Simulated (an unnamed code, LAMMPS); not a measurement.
## Molecular dynamics of glassy 81SiO2-7Na2O-7CaO-4ZnO (mol %) (78 atoms)

Aim: follow glassy 81SiO2-7Na2O-7CaO-4ZnO (mol %) (78 atoms) for a short time with forces from DFT, then look at structure and electrons in the last frame.

Calculated with the unnamed code; Kohn-Sham DFT, PBE, PAW (set soft_2), plane waves.

## Step 1: Set-up

The cell holds 78 atoms: 22 Si, 4 Na, 2 Ca, 1 Zn and 49 O. Cell: a = 10.144 Å, b = 10.144 Å, c = 10.144 Å, α = 90.0°, β = 90.0°, γ = 90.0°. 78 atoms (22 Si, 4 Na, 2 Ca, 1 Zn, 49 O) placed at random at 2.4 g/cm³, melted at 4000 K for 10 ps at fixed volume with the Morse and Coulomb pair potential with partial charges (Pedone, Malavasi, Menziani, Cormack and Segre, J. Phys. Chem. B 110, 11780 (2006)). Quenched from 4000 K to 300 K at 1000 K/ps and fixed volume, held 10 ps at zero pressure.

Limits known from the start: The quench rate of 1000 K/ps far exceeds what a furnace or splat quench reaches, so expect more defects and frozen-in strain than in a real sample. The network of bonds at the start is that of the classical potential that made the cell, and needn't be the one that DFT or experiment would give. The Brillouin zone is sampled at Γ only, in a cell whose shortest periodic width is 10 Å.

## Step 2: How the cell was made

A classical potential supplies the starting structure, since it reaches far longer times than DFT.

This step: classical MD, Morse and Coulomb pair potential with partial charges (Pedone, Malavasi, Menziani, Cormack and Segre, J. Phys. Chem. B 110, 11780 (2006)) (LAMMPS 22 Jul 2025 - Update 4).

File in.lmp:

```
# melt-quench of Si22Na4Ca2Zn1O49
units metal
atom_style charge
boundary p p p
region box block 0 10.4215 0 10.4215 0 10.4215
create_box 5 box
mass 1 28.0850   # Si
mass 2 22.9898   # Na
mass 3 40.0780   # Ca
mass 4 65.3800   # Zn
mass 5 15.9990   # O
create_atoms 1 random 22 673603 NULL overlap 1.5 maxtry 2000
create_atoms 2 random 4 673610 NULL overlap 1.5 maxtry 2000
create_atoms 3 random 2 673617 NULL overlap 1.5 maxtry 2000
create_atoms 4 random 1 673624 NULL overlap 1.5 maxtry 2000
create_atoms 5 random 49 673631 NULL overlap 1.5 maxtry 2000
pair_style hybrid/overlay pedone 5.5 coul/long 8.0
pair_coeff * * coul/long
pair_coeff 1 5 pedone 0.340554 2.006700 2.100000 1   # Si-O
pair_coeff 2 5 pedone 0.023363 1.763867 3.006315 5   # Na-O
pair_coeff 3 5 pedone 0.030211 2.241334 2.923245 5   # Ca-O
pair_coeff 4 5 pedone 0.001221 3.150679 2.851850 1   # Zn-O
pair_coeff 5 5 pedone 0.042395 1.379316 3.618701 22   # O-O
set type 1 charge 2.4
set type 2 charge 0.6
set type 3 charge 1.2
set type 4 charge 1.2
set type 5 charge -1.2
kspace_style pppm 1.0e-4
neigh_modify delay 0 every 1 check yes
thermo_style custom step time temp pe press density
thermo_modify norm yes
timestep 0.002
thermo 100
# [... 15 lines left out ...]
fix md all nvt temp 4000 300 0.2
run 1850 post no
unfix md
thermo 1666
fix md all npt temp 300 300 0.2 iso 0 0 2
run 5000 post no
unfix md
write_dump all custom glass.dump id type xs ys zs modify sort id
```

Launch:

```sh
lmp -in in.lmp -log none -nocite
```

Numbers of over 12 decimals in the logs are rounded to 6 here.

Log:

```text
LAMMPS (22 Jul 2025 - Update 4)
Created orthogonal box = (0 0 0) to (10.4215 10.4215 10.4215)
Created 22 atoms
Created 4 atoms
Created 2 atoms
Created 1 atoms
Created 49 atoms
PPPM initialization ...
  G vector (1/distance) = 0.38652042
  grid = 12 12 12
  estimated relative force accuracy = 4.8084622e-05
   Step          Time           Temp          PotEng         Press         Density
         0   0              0             -3.198265       473242.26      2.4050333
        90   0.18           0             -15.666625     -8489.6142      2.4050333
90 steps with 78 atoms
Minimization stats:
[... 18 lines left out ...]
[... 1 line left out ...]
5000 steps with 78 atoms
   Step          Time           Temp          PotEng         Press         Density
[... 12 lines left out ...]
1850 steps with 78 atoms
   Step          Time           Temp          PotEng         Press         Density
[... 1 line left out ...]
      8330   16.66          269.65113     -15.869591      5910.1043      2.6292069
      9996   19.992         312.36652     -15.862431      7517.9732      2.5895898
     11662   23.324         318.95517     -15.869356      11473.116      2.6299498
     12850   25.7           266.19373     -15.863179      5605.0623      2.6076347
5000 steps with 78 atoms
```

## Step 3: Dynamics at 400 K

A Nosé–Hoover thermostat steers the temperature while disturbing the dynamics little. The time step is 1.0 fs.

File input.yaml:

```yaml
crystal:
  lattice:
    - [10.14429, 0.0, 0.0]
    - [0.0, 10.14429, 0.0]
    - [0.0, 0.0, 10.14429]
  atoms:
    - { symbol: Si, position: [0.96163, 0.42838, 0.09926] }
    - { symbol: Si, position: [0.22115, 0.48661, 0.20062] }
    - { symbol: Si, position: [0.7442, 0.82389, 0.8279] }
    - { symbol: Si, position: [0.24927, 0.84195, 0.55044] }
    - { symbol: Si, position: [0.1162, 0.39788, 0.83449] }
    - { symbol: Si, position: [0.61572, 0.26465, 0.17599] }
    - { symbol: Si, position: [0.84676, 0.41393, 0.51784] }
    - { symbol: Si, position: [0.23318, 0.12737, 0.42962] }
    - { symbol: Si, position: [0.43319, 0.82605, 0.79733] }
    - { symbol: Si, position: [0.31952, 0.19052, 0.15556] }
    - { symbol: Si, position: [0.023, 0.13586, 0.73321] }
    - { symbol: Si, position: [0.87089, 0.92937, 0.5675] }
    - { symbol: Si, position: [0.46682, 0.80904, 0.32789] }
    - { symbol: Si, position: [0.95453, 0.1928, 0.31174] }
    - { symbol: Si, position: [0.58268, 0.51607, 0.36905] }
    - { symbol: Si, position: [0.0899, 0.58267, 0.62502] }
    - { symbol: Si, position: [0.30312, 0.42754, 0.48231] }
    - { symbol: Si, position: [0.62206, 0.07617, 0.43099] }
    - { symbol: Si, position: [0.60983, 0.2688, 0.66523] }
    - { symbol: Si, position: [0.22573, 0.99972, 0.93122] }
    - { symbol: Si, position: [0.74837, 0.63536, 0.05161] }
    - { symbol: Si, position: [0.43004, 0.66956, 0.05496] }
    - { symbol: Na, position: [0.0393, 0.71011, 0.93692] }
    - { symbol: Na, position: [0.70335, 0.94459, 0.16121] }
    - { symbol: Na, position: [0.95021, 0.04257, 0.03072] }
    - { symbol: Na, position: [0.38591, 0.5402, 0.75322] }
    - { symbol: Ca, position: [0.00666, 0.84202, 0.25135] }
    - { symbol: Ca, position: [0.42553, 0.232, 0.87219] }
    - { symbol: Zn, position: [0.75134, 0.13258, 0.9083] }
    - { symbol: O, position: [0.60003, 0.4098, 0.24184] }
    - { symbol: O, position: [0.33048, 0.56941, 0.12251] }
    - { symbol: O, position: [0.74113, 0.0023, 0.49976] }
    - { symbol: O, position: [0.92849, 0.1364, 0.84764] }
    - { symbol: O, position: [0.25311, 0.11629, 0.03657] }
    - { symbol: O, position: [0.26098, 0.389, 0.8692] }
    - { symbol: O, position: [0.45624, 0.46285, 0.45645] }
    - { symbol: O, position: [0.26422, 0.2731, 0.4784] }
    - { symbol: O, position: [0.58454, 0.62359, 0.05342] }
    - { symbol: O, position: [0.25108, 0.33184, 0.18234] }
    - { symbol: O, position: [0.96194, 0.31223, 0.19753] }
    - { symbol: O, position: [0.83327, 0.50722, 0.07178] }
    - { symbol: O, position: [0.23084, 0.49019, 0.35332] }
    - { symbol: O, position: [0.94307, 0.85332, 0.4571] }
    - { symbol: O, position: [0.63658, 0.15483, 0.29628] }
    - { symbol: O, position: [0.75605, 0.33326, 0.63404] }
    - { symbol: O, position: [0.46865, 0.23262, 0.11409] }
    - { symbol: O, position: [0.07653, 0.53315, 0.15914] }
    - { symbol: O, position: [0.74461, 0.94097, 0.92868] }
    - { symbol: O, position: [0.53428, 0.93674, 0.38606] }
    - { symbol: O, position: [0.13352, 0.73834, 0.59869] }
    - { symbol: O, position: [0.36552, 0.81267, 0.65287] }
    - { symbol: O, position: [0.14351, 0.88584, 0.00718] }
    - { symbol: O, position: [0.79989, 0.73895, 0.16534] }
    - { symbol: O, position: [0.56442, 0.17756, 0.53038] }
    - { symbol: O, position: [0.9025, 0.06834, 0.23801] }
    - { symbol: O, position: [0.15286, 0.05711, 0.80446] }
    - { symbol: O, position: [0.32258, 0.11599, 0.29258] }
    - { symbol: O, position: [0.31843, 0.79711, 0.40594] }
    - { symbol: O, position: [0.03561, 0.38021, 0.96809] }
    - { symbol: O, position: [0.7123, 0.23684, 0.06236] }
    - { symbol: O, position: [0.36406, 0.95714, 0.86121] }
    - { symbol: O, position: [0.49918, 0.3613, 0.70924] }
    - { symbol: O, position: [0.61732, 0.15891, 0.77826] }
    - { symbol: O, position: [0.96595, 0.51441, 0.555] }
    - { symbol: O, position: [0.58729, 0.81145, 0.79375] }
    - { symbol: O, position: [0.96712, 0.04951, 0.62057] }
    - { symbol: O, position: [0.2262, 0.50675, 0.59514] }
    - { symbol: O, position: [0.79063, 0.69826, 0.90887] }
    - { symbol: O, position: [0.09867, 0.14164, 0.3668] }
    - { symbol: O, position: [0.72853, 0.4938, 0.44253] }
    - { symbol: O, position: [0.54258, 0.66733, 0.34917] }
    - { symbol: O, position: [0.0804, 0.55142, 0.77683] }
    - { symbol: O, position: [0.88804, 0.29399, 0.42554] }
    - { symbol: O, position: [0.2385, 0.00203, 0.52224] }
    - { symbol: O, position: [0.82467, 0.857, 0.69594] }
    - { symbol: O, position: [0.39439, 0.71743, 0.90964] }
    - { symbol: O, position: [0.43745, 0.79979, 0.17501] }
    - { symbol: O, position: [0.07564, 0.28982, 0.71645] }
kpoints:
  mp_grid: { grid: [1, 1, 1] }
hamiltonian:
  xc: pbe
scf:
  occupations: { method: fixed }
output:
  forces: true
md:
  timestep: 1.0
  n_steps: 301
  ensemble: nvt_nose_hoover
  temperature: 400
  initial_velocities: maxwell_boltzmann
  seed: 194
```

Launch:

```sh
dft run input.yaml --threads 4 --pin off --max-ram 8192MiB --backend cpu --events-out ev --progress --plain --runs-dir out
```

Log:

```text
Warning: md: disabling space-group detection — thermal motion breaks the input geometry's symmetry, so no spatial operation reduces the k-mesh or symmetrises the density; time reversal is kept, so that k and −k are solved as one point where they differ and the mesh holds both, and exact exchange and, on two spinor components, a DFT+U term hold to it where the run has them: [...]
Engine: dft, aarch64-unknown-linux-gnu
Pseudopotentials: kind: paw
Pseudopotential: Si, paw, valence charge 4, recommended cutoff 420 eV (normal), Si.paw
Pseudopotential: Na, paw, valence charge 9, recommended cutoff 420 eV (normal), Na.paw
Pseudopotential: Ca, paw, valence charge 10, recommended cutoff 420 eV (normal), Ca.paw
Pseudopotential: Zn, paw, valence charge 12, recommended cutoff 420 eV (normal), Zn.paw
Pseudopotential: O, paw, valence charge 6, recommended cutoff 420 eV (normal), O.paw
[... 5 lines on functional and potentials left out ...]
Crystal: 78 atoms, lattice volume = 1043.915 Å³
Basis set: ecut = 420 eV, 20341 PW (Γ), exchange–correlation on 144×144×144 points (8 copies of the dense FFT grid, shifted against one another)
Bands: 303, of which v1, the nominal top of the filled ones, is band 225 counted from 1 (224 counted from 0)
Symmetry: 1 space group operations
k-points: 1
[... 11 lines on functional and potentials left out ...]
Initial density: superposition of atomic densities (neutral atoms: chi_scale 0, normalization atom), corrected by the library's trained network
Initial wavefunctions: pseudopotential atomic-orbital guess
Functional: x = pbe(κ = 0.804, μ = 0.219515), c = pbe(β = 0.066725)
SCF iter   1: F=—  HF=-54764.951707 eV  |F-HF|=—  |Δ(HF+E_count)|=         —  Δρ=2.26e-3  dr2=6.52e-2  ethr=1.77e-3  ⟨swp⟩=5.0  Hψ=1087  notcnv=0  defer=76
preconditioner: auto → Resta (q_TF=auto, 2.371 Å⁻¹)  ε∞=3.0  [insulator: Δε(μ)=3.581 eV  Ē_g=16.858 eV  n_scr=250 (ndim 8)  ℏωp=24.1 eV  f_vac=0.151  ε∞_Penn≈3.0]
SCF iter   2: F=—  HF=-54764.951196 eV  |F-HF|=—  |Δ(HF+E_count)|=   5.12e-4  Δρ=1.16e-3  dr2=1.64e-2  ethr=1.45e-5  ⟨swp⟩=5.0  Hψ=467  notcnv=0  defer=76
SCF iter   3: F=—  HF=-54764.952881 eV  |F-HF|=—  |Δ(HF+E_count)|=   1.69e-3  Δρ=5.46e-4  dr2=4.28e-3  ethr=3.63e-6  ⟨swp⟩=3.0  Hψ=396  notcnv=0  defer=65
automatic band count: iteration 3 solves 292 bands in place of 303: the levels show a gap, and the empty bands left out lie too high to hold charge; the band table lists the bands solved (type scf.n_extra_bands for more)
SCF iter   4: F=—  HF=-54764.952540 eV  |F-HF|=—  |Δ(HF+E_count)|=   3.41e-4  Δρ=1.76e-4  dr2=3.81e-4  ethr=9.50e-7  ⟨swp⟩=3.0  Hψ=395  notcnv=0  defer=65
SCF iter   5: F=—  HF=-54764.952600 eV  |F-HF|=—  |Δ(HF+E_count)|=   6.03e-5  Δρ=1.10e-4  dr2=1.09e-4  ethr=8.48e-8  ⟨swp⟩=2.0  Hψ=391  notcnv=0  defer=65
SCF iter   6: F=—  HF=-54764.952584 eV  |F-HF|=—  |Δ(HF+E_count)|=   1.64e-5  Δρ=2.92e-5  dr2=8.38e-6  ethr=2.41e-8  ⟨swp⟩=2.0  Hψ=388  notcnv=0  defer=65
SCF iter   7: F=—  HF=-54764.954203 eV  |F-HF|=—  |Δ(HF+E_count)|=   1.62e-3  Δρ=1.57e-5  dr2=1.91e-6  ethr=1.86e-9  ⟨swp⟩=2.0  Hψ=517  notcnv=0  defer=65
SCF iter   8: F=—  HF=-54764.954204 eV  |F-HF|=—  |Δ(HF+E_count)|=   7.65e-7  Δρ=5.79e-6  dr2=3.18e-7  ethr=4.25e-10  ⟨swp⟩=2.0  Hψ=392  notcnv=0  defer=65
SCF iter   9: F=-54764.954204 eV  HF=-54764.954204 eV  |F-HF|=5.75e-10  |Δ(HF+E_count)|=   2.84e-7  Δρ=2.61e-6  dr2=6.65e-8  ethr=1.73e-11  ⟨swp⟩=4.0  Hψ=902  notcnv=0
SCF 1 converged in 9 iterations: F = -54764.954204 eV  dr2 = 6.65e-8
  greatest PAW one-centre occupation: 0.999 electrons in one spin orbital (limit 2), on the Na atom at site 24 (counted from 0), in its partial waves of l = 0
md step     0: t =     0.00 fs  T =   400.0 K  F+E_penalty+E_count = -54764.95420404 eV  E_kin = 3.981208 eV  conserved = -54760.97299607 eV  (9 SCF iters)
[... from here on, the SCF cycles and remarks between the steps are left out ...]
md step     1: t =     1.00 fs  T =   406.3 K  F+E_penalty+E_count = -54765.01771574 eV  E_kin = 4.044161 eV  conserved = -54760.97355269 eV  (8 SCF iters)
md step     2: t =     2.00 fs  T =   422.6 K  F+E_penalty+E_count = -54765.18145632 eV  E_kin = 4.206523 eV  conserved = -54760.97491439 eV  (8 SCF iters)
md step     3: t =     3.00 fs  T =   446.8 K  F+E_penalty+E_count = -54765.42347981 eV  E_kin = 4.446540 eV  conserved = -54760.97685085 eV  (9 SCF iters)
md step     4: t =     4.00 fs  T =   475.6 K  F+E_penalty+E_count = -54765.71273072 eV  E_kin = 4.733430 eV  conserved = -54760.97902921 eV  (8 SCF iters)
md step     5: t =     5.00 fs  T =   505.6 K  F+E_penalty+E_count = -54766.01434485 eV  E_kin = 5.032611 eV  conserved = -54760.98108124 eV  (4 SCF iters)
md step     6: t =     6.00 fs  T =   533.6 K  F+E_penalty+E_count = -54766.29538207 eV  E_kin = 5.311363 eV  conserved = -54760.98269122 eV  (4 SCF iters)
md step     7: t =     7.00 fs  T =   557.0 K  F+E_penalty+E_count = -54766.52979556 eV  E_kin = 5.543735 eV  conserved = -54760.98366092 eV  (4 SCF iters)
md step     8: t =     8.00 fs  T =   574.1 K  F+E_penalty+E_count = -54766.70160956 eV  E_kin = 5.713722 eV  conserved = -54760.98393702 eV  (3 SCF iters)
md step     9: t =     9.00 fs  T =   584.4 K  F+E_penalty+E_count = -54766.80577907 eV  E_kin = 5.816136 eV  conserved = -54760.98360466 eV  (3 SCF iters)
md step    10: t =    10.00 fs  T =   588.3 K  F+E_penalty+E_count = -54766.84686889 eV  E_kin = 5.855332 eV  conserved = -54760.98284689 eV  (9 SCF iters)
md step    11: t =    11.00 fs  T =   587.0 K  F+E_penalty+E_count = -54766.83626082 eV  E_kin = 5.842488 eV  conserved = -54760.98187499 eV  (4 SCF iters)
md step    12: t =    12.00 fs  T =   582.0 K  F+E_penalty+E_count = -54766.78882167 eV  E_kin = 5.792304 eV  conserved = -54760.98088278 eV  (4 SCF iters)
md step    13: t =    13.00 fs  T =   574.7 K  F+E_penalty+E_count = -54766.71978019 eV  E_kin = 5.719894 eV  conserved = -54760.98002744 eV  (4 SCF iters)
md step    14: t =    14.00 fs  T =   566.5 K  F+E_penalty+E_count = -54766.64217774 eV  E_kin = 5.638226 eV  conserved = -54760.97942390 eV  (3 SCF iters)
md step    15: t =    15.00 fs  T =   558.2 K  F+E_penalty+E_count = -54766.56498161 eV  E_kin = 5.556230 eV  conserved = -54760.97914919 eV  (3 SCF iters)
md step    16: t =    16.00 fs  T =   550.4 K  F+E_penalty+E_count = -54766.49199738 eV  E_kin = 5.477745 eV  conserved = -54760.97920596 eV  (4 SCF iters)
md step    17: t =    17.00 fs  T =   542.7 K  F+E_penalty+E_count = -54766.42190147 eV  E_kin = 5.401568 eV  conserved = -54760.97950186 eV  (4 SCF iters)
md step    18: t =    18.00 fs  T =   534.8 K  F+E_penalty+E_count = -54766.34970312 eV  E_kin = 5.322916 eV  conserved = -54760.97986225 eV  (4 SCF iters)
md step    19: t =    19.00 fs  T =   526.1 K  F+E_penalty+E_count = -54766.26948877 eV  E_kin = 5.236125 eV  conserved = -54760.98007434 eV  (4 SCF iters)
md step    20: t =    20.00 fs  T =   516.2 K  F+E_penalty+E_count = -54766.17764119 eV  E_kin = 5.137787 eV  conserved = -54760.97997689 eV  (8 SCF iters)
md step    21: t =    21.00 fs  T =   505.3 K  F+E_penalty+E_count = -54766.07531780 eV  E_kin = 5.029157 eV  conserved = -54760.97952144 eV  (4 SCF iters)
md step    22: t =    22.00 fs  T =   494.0 K  F+E_penalty+E_count = -54765.96910839 eV  E_kin = 4.916773 eV  conserved = -54760.97880998 eV  (4 SCF iters)
md step    23: t =    23.00 fs  T =   483.4 K  F+E_penalty+E_count = -54765.86945275 eV  E_kin = 4.810886 eV  conserved = -54760.97806739 eV  (4 SCF iters)
[...]
md step   294: t =   294.00 fs  T =   410.2 K  F+E_penalty+E_count = -54767.98931446 eV  E_kin = 4.082267 eV  conserved = -54760.98476691 eV  (4 SCF iters)
md step   295: t =   295.00 fs  T =   410.1 K  F+E_penalty+E_count = -54767.99623065 eV  E_kin = 4.081452 eV  conserved = -54760.98481085 eV  (4 SCF iters)
md step   296: t =   296.00 fs  T =   409.8 K  F+E_penalty+E_count = -54768.00077216 eV  E_kin = 4.078422 eV  conserved = -54760.98471797 eV  (3 SCF iters)
md step   297: t =   297.00 fs  T =   409.4 K  F+E_penalty+E_count = -54768.00444577 eV  E_kin = 4.074626 eV  conserved = -54760.98455031 eV  (3 SCF iters)
md step   298: t =   298.00 fs  T =   409.2 K  F+E_penalty+E_count = -54768.00984094 eV  E_kin = 4.072553 eV  conserved = -54760.98440632 eV  (3 SCF iters)
md step   299: t =   299.00 fs  T =   409.4 K  F+E_penalty+E_count = -54768.01915075 eV  E_kin = 4.074301 eV  conserved = -54760.98437650 eV  (4 SCF iters)
md step   300: t =   300.00 fs  T =   410.0 K  F+E_penalty+E_count = -54768.03281317 eV  E_kin = 4.080259 eV  conserved = -54760.98450167 eV  (8 SCF iters)
md step   301: t =   301.00 fs  T =   410.8 K  F+E_penalty+E_count = -54768.04883815 eV  E_kin = 4.088445 eV  conserved = -54760.98476650 eV  (8 SCF iters)
SCF converged after 8 iterations
Free energy (F): -54768.048838 eV
Harris-Foulkes:  -54768.048838 eV  (|F-HF|=1.19e-9)
Internal energy: -54768.048838 eV  (E = F + TS)
E sigma→0 (E₀):  -54768.048838 eV
Fermi energy:    4.173571 eV
--- Per-component energies (eV) ---
  E_band       = -2626.087746
  E_kinetic    = 10882.179385
  E_local      = -34710.285652  (includes V_loc(G=0)·N_el)
  E_nonlocal   = 4083.995614
  E_hartree    = 12974.512009
  E_xc         = -5433.462553
  E_vxc        = -6286.156537  (∫ρ·V_xc dr)
  E_paw        = -23669.727068  (= ΣΔE_a)
  E_vpaw       = -2544.973027  (= ΣTr[D̂ρ^β])
  E_aug_tail   = 0.124158  (compensation charges beyond the density's cutoff)
  E_ewald      = -18895.384732
  E_smearing   = -0.000000  (= −TS)
  E_closure    = -0.000000  (closes the sum)
  Σ components = -54768.048838   (vs F -54768.048838, Δ=0.00e0)
--- Forces (eV/Å), atoms counted from 1 ---
  atom   1  Si     0.85306051    -2.32605323    -0.34401323
  atom   2  Si    -0.79374288    -1.77229351     0.29884033
  atom   3  Si     1.47897510    -1.17045582     1.22203831
  atom   4  Si     0.27656936     0.31601499     1.51388818
  atom   5  Si    -1.53815054    -0.04788006    -0.56788960
  atom   6  Si    -0.48705537    -0.11602059    -1.58659234
  atom   7  Si     0.11905589    -1.30726330    -0.04286976
  atom   8  Si    -1.03613459     0.49153977     0.23029978
  atom   9  Si    -0.78891722    -1.49387384    -0.13640061
  atom  10  Si    -0.52269663     0.38623007     0.46254034
  atom  11  Si     1.73814673     0.32881833    -3.54057756
  atom  12  Si    -0.92915598     3.46232156     3.68110654
  atom  13  Si     2.27912743     0.19848744    -0.77354296
  atom  14  Si     0.59033173     1.72424260    -1.29456947
[...]
atom  77  O     -0.30544200    -0.23411256    -0.79986033
  atom  78  O     -0.38808844    -1.63903134     0.21586417
  max |Σ_I F_I| component: 1.06e-4 eV/Å
--- MD trajectory: 301 steps, t = 0.0 → 301.0 fs ---
  final state: T = 410.8 K   F+E_penalty+E_count = -54768.04883815 eV   E_kin = 4.088445 eV
  conserved energy: peak-to-peak 1.584e-2 eV (2.031e-4 eV/atom) over 301.0 fs
```

Run time: 20 min. Hardware: 4 threads of Arm Neoverse V2, shared host; peak memory 1.3 GiB.

The column dr2 measures how far the density is from self-consistency, as an energy; F and HF (Harris–Foulkes) agree once it is small.

The program notes that it switched symmetry off.

Rows from the run:

```tsv
time (fs)	T (K)	potential (meV/atom)	conserved (meV/atom)
0.0	400	0.0	0.00
20.0	516	-15.7	-0.09
40.0	525	-18.8	-0.08
60.0	535	-24.0	-0.11
80.0	582	-34.7	-0.18
100.0	474	-25.1	-0.09
120.0	494	-30.5	-0.11
140.0	450	-27.4	-0.15
161.0	423	-26.4	-0.10
181.0	375	-22.1	-0.10
201.0	432	-31.6	-0.15
221.0	425	-32.8	-0.12
241.0	396	-31.4	-0.11
261.0	431	-38.0	-0.14
281.0	397	-36.0	-0.15
301.0	411	-39.7	-0.15
```

Mean square displacement from the first frame to the last: Si 0.046 Å², Na 0.39 Å², Ca 0.25 Å², Zn 0.18 Å², O 0.085 Å².

[end of part 1 of 2]

[Logs are printed without paths, hosts, clocks, repeated set-up lines and the standing remarks that a program may print on its own settings, such as how far it seeks lower states.]

[Hosts, paths, dates, database ids (printed as entryN), source tags and the programs' standing remarks are cut or masked in the printed files.]
